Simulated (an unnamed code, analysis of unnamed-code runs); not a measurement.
Records of electronic-structure calculations.

## Migration in TiAl2O5 (Cmcm): V_O hop (2.9 Å), charge +2

The cell holds 63 atoms: 8 Ti, 16 Al and 39 O. Cell: a = 7.208 Å, b = 9.360 Å, c = 9.641 Å, α = 90.0°, β = 90.0°, γ = 90.0°. It derives from TiAl2O5 (space group Cmcm). Nearest the centre at fractional (0.500, 0.595, 0.816): Al37 at 1.45 Å, O55 at 1.46 Å, O62 at 2.20 Å, O16 at 2.30 Å, O48 at 2.30 Å, Al41 at 2.53 Å, O53 at 2.70 Å, Ti4 at 2.82 Å. The cell carries charge +2.

| Quantity | Value |
| --- | --- |
| method | plane-wave PAW DFT, PBEsol; relaxation of all atoms of a defect supercell at fixed charge in a uniform background (and 1 further level or step) |
| program | unnamed code |
| settings of one run | cutoff 420 eV, 1×1×1 k-mesh, hop length ideal 2.91064 Å |
| cost | 3 runs, 4.4 min in all on 4 threads of Arm Neoverse V2, shared host (the runs of this entry) |
| notes | The cell carries charge +2 in a uniform background. One k-point samples the zone, so gaps and level spacings can miss the band edges. With an assumed prefactor of 1e13 per second it gives one hop a second along this one path at about 810 K; whether such hops link up through the crystal wasn’t checked. |
| barrier forward | 2.08 eV |
| barrier backward | 3.93 eV |
| end less start | -1.85 eV |
| hop length | 2.95 Å |
| band iterations, as the log counts them | 8 |

The top of the band lies 2.08 eV above the start and 3.93 eV above the end. The ends differ by 1.85 eV, so they aren't like places or like states; the smaller barrier is only the way out of the higher one.

[Hosts, paths, dates, database ids (printed as entryN), source tags and the programs' standing remarks are cut or masked in the printed files.]
